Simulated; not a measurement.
# SiO2 (Cristobalite): how G0W0 depends on its starting point, part 2 of 2

Aim: G0W0 for SiO2 (Cristobalite) on several starting functionals, at one mesh, band count and screening cutoff.

G0W0 on several functionals, plane waves, PAW. Known limits of the many-body steps: not at the basis limit; coarse k mesh.

So far. Step 2 (G0W0 on LDA): The gap on the mesh goes from 5.52 eV to 8.54 eV, a correction of +3.02 eV. Between the two edge states, bare exchange in place of the xc potential would open the gap by 10.37 eV, and correlation takes back 7.35 eV.

The database entry behind the starting cell lists a temperature of 340 K, so it need not match the best structure at ambient conditions.

In doubt: masses and optical values from hybrid runs of this build are listed as unsure (step 4), which bears on the screening that GW takes from such a start.

## (3) G0W0 on PBE

The same correction from a different start measures what one shot leaves open.

This step: G0W0 on PBE, plane waves, PAW; PAW set soft_1.

The input, input.yaml:

```yaml
crystal:
  lattice:
    - [4.982, 0.0, 0.0]
    - [0.0, 4.982, 0.0]
    - [0.0, 0.0, 6.963]
  atoms:
    - { symbol: Si, position: [0.29897, 0.29897, 0.0] }
    - { symbol: Si, position: [0.20103, 0.79897, 0.25] }
    - { symbol: Si, position: [0.70103, 0.70103, 0.5] }
    - { symbol: Si, position: [0.79897, 0.20103, 0.75] }
    - { symbol: O, position: [0.23989, 0.10347, 0.17813] }
    - { symbol: O, position: [0.39653, 0.73989, 0.42813] }
    - { symbol: O, position: [0.76011, 0.89653, 0.67813] }
    - { symbol: O, position: [0.60347, 0.26011, 0.92813] }
    - { symbol: O, position: [0.73989, 0.39653, 0.57187] }
    - { symbol: O, position: [0.89653, 0.76011, 0.32187] }
    - { symbol: O, position: [0.26011, 0.60347, 0.07187] }
    - { symbol: O, position: [0.10347, 0.23989, 0.82187] }
kpoints:
  mp_grid: { grid: [4, 4, 2] }
hamiltonian:
  xc: pbe
  pseudopotentials: { kind: paw, paw: { folder: soft_1 } }
scf:
  occupations: { method: fixed }
gw:
  n_empty_bands: 440
  ecut_chi: 108
  qp_bands: [v4, c4]
  qp_kpoints: band_edges
  screening: { model: contour_deformation }
```

Command:

```
dft run input.yaml --threads 3 --pin off --max-ram 92160MiB --backend cuda --events-out ev --progress --plain --runs-dir out --devices 1 --max-vram 13GiB
```

Numbers of over 12 decimals in the logs are rounded to 6 here.

Log:

```text
GPUs: using 1 of 1 available (devices: 1).
[...]
GPU FFT provider: cuFFT
GPU libraries: cuBLAS 13.8.2, cuFFT 12.4.0, cuSOLVER 12.3.4
Crystal: 12 atoms, lattice volume = 172.824 Å³
Basis set: ecut = 420 eV, 3387 PW (Γ)
Bands: 44, of which v1, the nominal top of the filled ones, is band 32 counted from 1 (31 counted from 0)
Symmetry: 8 space group operations
[...]
k-points: 12 of 32
[...]
GPU buffer pool allocated for 62208 grid points (all kernels)
[...]
SCF iter   1: F=—  HF=-7103.495148 eV  |F-HF|=—  |Δ(HF+E_count)|=         —  Δρ=1.28e-1  dr2=2.53e1  ethr=3.10e-3  ⟨swp⟩=4.8  Hψ=2082  notcnv=0  defer=102
[...]
SCF iter   8: F=-7096.304376 eV  HF=-7096.304376 eV  |F-HF|=1.01e-8  |Δ(HF+E_count)|=   3.23e-7  Δρ=2.11e-6  dr2=5.83e-9  ethr=1.56e-10  ⟨swp⟩=14.0  Hψ=2802  notcnv=0
SCF 1 converged in 8 iterations: F = -7096.304376 eV  dr2 = 5.83e-9
[...]
NSCF: frozen V_eff on 12 k-points
[...]
G₀W₀ screening: q 1/12
[... further progress lines ...]
SCF converged after 8 iterations
Free energy (F): -7096.304376 eV
[...]
Internal energy: -7096.304376 eV  (E = F + TS)
E sigma→0 (E₀):  -7096.304376 eV
Fermi energy:    1.321772 eV
[...]
--- Band table (eV; the first three rows and the last of 12) ---
  k-point 0: bands = [... 28 lower, 0.6651, 1.0506, 1.0506, 1.3218, 7.0869, 10.2076, 10.2076, 10.6182, ... 8 higher]
  k-point 1: bands = [... 28 lower, 0.8115, 0.8115, 0.9298, 0.9298, 8.3210, 8.3210, 10.8504, 10.8504, ... 8 higher]
  k-point 2: bands = [... 28 lower, 0.6028, 0.8483, 0.9925, 1.1388, 7.7129, 10.3437, 10.3926, 10.6148, ... 8 higher]
  k-point 11: bands = [... 28 lower, 0.6894, 0.6894, 0.6894, 0.6894, 10.6186, 10.6186, 10.6186, 10.6186, ... 8 higher]
[...]
0    29      0.6651   -26.5965     4.2150   -20.5681  0.8104    -1.1760    -1.1484  root
     0    30      1.0506   -26.9211     4.2244   -20.9348  0.8102    -0.7367    -0.7112  root
     0    31      1.0506   -26.9211     4.2244   -20.9348  0.8102    -0.7367    -0.7112  root
     0    32      1.3218   -26.8364     4.1737   -20.9303  0.8110    -0.4348    -0.4106  root
     0    33      7.0869    -6.5264    -3.1188   -10.7500  0.8764     8.1976     8.1916  root
     0    34     10.2076    -5.9900    -3.6214   -11.0558  0.8667    11.6645    11.6520  root
     0    35     10.2076    -5.9900    -3.6214   -11.0558  0.8667    11.6645    11.6520  root
     0    36     10.6182    -7.6367    -3.6871   -13.0111  0.8566    12.3238    12.3055  root
[...]
11    33     10.6186    -6.8570    -3.4345   -11.7556  0.8620    12.0963    12.0828  root
    11    34     10.6186    -6.8570    -3.4345   -11.7556  0.8620    12.0963    12.0828  root
    11    35     10.6186    -6.8570    -3.4345   -11.7556  0.8620    12.0963    12.0828  root
    11    36     10.6186    -6.8570    -3.4345   -11.7556  0.8620    12.0963    12.0828  root
```

Run time: 29 s. Hardware: 1 × NVIDIA H100 80GB HBM3 (shared by 6 runs) with 3 threads of AMD EPYC 7R13 (Zen 3), shared host; peak memory 1.8 GiB.

Numbers from this step:

```
bands summed                                 : 472
RPA ε∞ on this mesh (eigenvalues)            : 2.160, 2.166, 2.166
plane waves in the screening matrix          : 451
q-points in the mesh                         : 32
G0W0 gap on the mesh                         : 8.602 eV
k of the valence top                         : 0, 0, 0
k of the conduction bottom                   : 0, 0, 0
starting gap on the mesh                     : 5.765 eV
Z at the valence top                         : 0.8110
Z at the conduction bottom                   : 0.8764
least direct G0W0 gap on the computed points : 8.602 eV
```

Against the run with 4×4×2 mesh, 440 empty bands, screening to 108 eV, PAW set soft_1 files on LDA, the gap moves by +0.06 eV, while the start moved by +0.24 eV.

## (4) G0W0 on HSE06

This step: G0W0 on HSE06, plane waves, PAW; PAW set soft_1.

Changes to input.yaml since step 3:

```diff
@@ -21,3 +21,3 @@
 hamiltonian:
-  xc: pbe
+  xc: hse06
   pseudopotentials: { kind: paw, paw: { folder: soft_1 } }
```

Log:

```text
GPUs: using 1 of 1 available (devices: 1).
[...]
davidson cushion auto → on  (no smearing: the cushion is to keep the highest requested band from converging to the state above it; pin scf.eigensolver.cushion to override)
[...]
GPU FFT provider: cuFFT
GPU libraries: cuBLAS 13.8.2, cuFFT 12.4.0, cuSOLVER 12.3.4
Crystal: 12 atoms, lattice volume = 172.824 Å³
Basis set: ecut = 420 eV, 3387 PW (Γ)
[...]
0    35     10.7753    -5.4988    -3.1768    -9.7818  0.8900    11.8865    11.8815  root
     0    36     11.2742    -6.7387    -3.3790   -11.4411  0.8819    12.6053    12.5976  root
[...]
11    33     11.1751    -5.7197    -3.0031    -9.7916  0.8885    12.2488    12.2439  root
    11    34     11.1751    -5.7197    -3.0031    -9.7916  0.8885    12.2488    12.2439  root
    11    35     11.1751    -5.7197    -3.0031    -9.7916  0.8885    12.2488    12.2439  root
    11    36     11.1751    -5.7197    -3.0031    -9.7916  0.8885    12.2488    12.2439  root
[key lines of the parts left out:]
Free energy (F): -7097.766411 eV
Fermi energy:    -0.005412 eV
```

Elapsed: 76 s, on 1 × NVIDIA H100 80GB HBM3 (shared by 6 runs) with 3 threads; peak memory 2.2 GiB; 78 s of CPU time.

Numbers from this step:

| Property | Result |
| --- | --- |
| bands summed | 472 |
| RPA ε∞ on this mesh (eigenvalues) | 1.957, 1.960, 1.960 |
| plane waves in the screening matrix | 451 |
| G0W0 gap on the mesh | 9.337 eV |
| k of the valence top | 0, 0, 0 |
| k of the conduction bottom | 0, 0, 0 |
| starting gap on the mesh | 7.539 eV |
| least direct G0W0 gap on the computed points | 9.337 eV |

Against the run with 4×4×2 mesh, 440 empty bands, screening to 108 eV, PAW set soft_1 files on PBE, the gap moves by +0.74 eV, while the start moved by +1.77 eV.

## (5) Side by side

All on the 4×4×2 mesh with 440 empty bands and screening to 108 eV. Times are wall times on 1 × NVIDIA H100 80GB HBM3 (shared by 6 runs) with 3 threads of AMD EPYC 7R13 (Zen 3), shared host, good to a factor of about two.

```tsv
start	starting gap (eV)	shift (eV)	G0W0 gap (eV)	RPA ε∞ (harmonic mean)	Z (valence, conduction)	time
LDA	5.52	+3.02	8.54	2.21	0.81, 0.87	23 s
PBE	5.77	+2.84	8.60	2.16	0.81, 0.88	29 s
HSE06	7.54	+1.80	9.34	1.96	0.84, 0.90	76 s
```

The parts of the quasiparticle energy at the two band edges (eV; QP = start + Σx + Σc − Vxc):

```tsv
run	edge	start	Σx	Σc	Vxc	Z	QP
LDA	valence top	0.99	-26.75	4.17	-21.02	0.81	-0.58
LDA	conduction bottom	6.51	-6.39	-3.18	-11.03	0.87	7.97
PBE	valence top	1.32	-26.84	4.17	-20.93	0.81	-0.41
PBE	conduction bottom	7.09	-6.53	-3.12	-10.75	0.88	8.19
HSE06	valence top	-0.01	-26.84	3.67	-22.25	0.84	-0.92
HSE06	conduction bottom	7.53	-5.84	-2.85	-9.58	0.90	8.42
```

For a hybrid start, Vxc holds its share of exact exchange.

## (6) Summary of results

```yaml
g0w0_lda: 8.54 eV (start 5.52 eV)
g0w0_pbe: 8.60 eV (start 5.77 eV)
g0w0_hse06: 9.34 eV (start 7.54 eV)
known_limits: not at the basis limit; coarse k mesh
```

In words: The starting gaps span 2.02 eV and the G0W0 gaps 0.79 eV. Between LDA and HSE06, 0.79 eV of the 2.02 eV survives, 39 %. HSE06 screens less than LDA (ε∞ 1.96 against 2.21). Of the 0.79 eV by which its G0W0 gap is higher, the correlation part gives +0.82 eV, and exchange with the one-particle terms, which follow the orbitals, −0.02 eV. The smallest correction, +1.80 eV, is on HSE06, the start nearest to reproducing itself. Bands and cutoff are finite, so the gap is not at the basis limit. The miss can reach some tenths of an eV and take either sign; the mesh is an error of its own. The 4×4×2 mesh is coarse for this cell (its supercell is 14 Å along the shortest edge). The RPA ε∞ on it, from the LDA start, is 2.21; such meshes misread the long-range screening, most where the gap is narrow.

[Paths, hosts, dates, memory and timing lines, banners, echoed tables and standing remarks are left out of the program output.]

[Logs are printed without paths, hosts, clocks, repeated set-up lines and the standing remarks that a program may print on its own settings, such as how far it seeks lower states.]

[Runs of the session that timed out or met a known fault of the program may be left out.]

[Cells called generated may have been cut or substituted from an entry of the Crystallography Open Database or the Materials Project.]

[Hosts, paths, dates, database ids (printed as entryN), source tags and the programs' standing remarks are cut or masked in the printed files.]
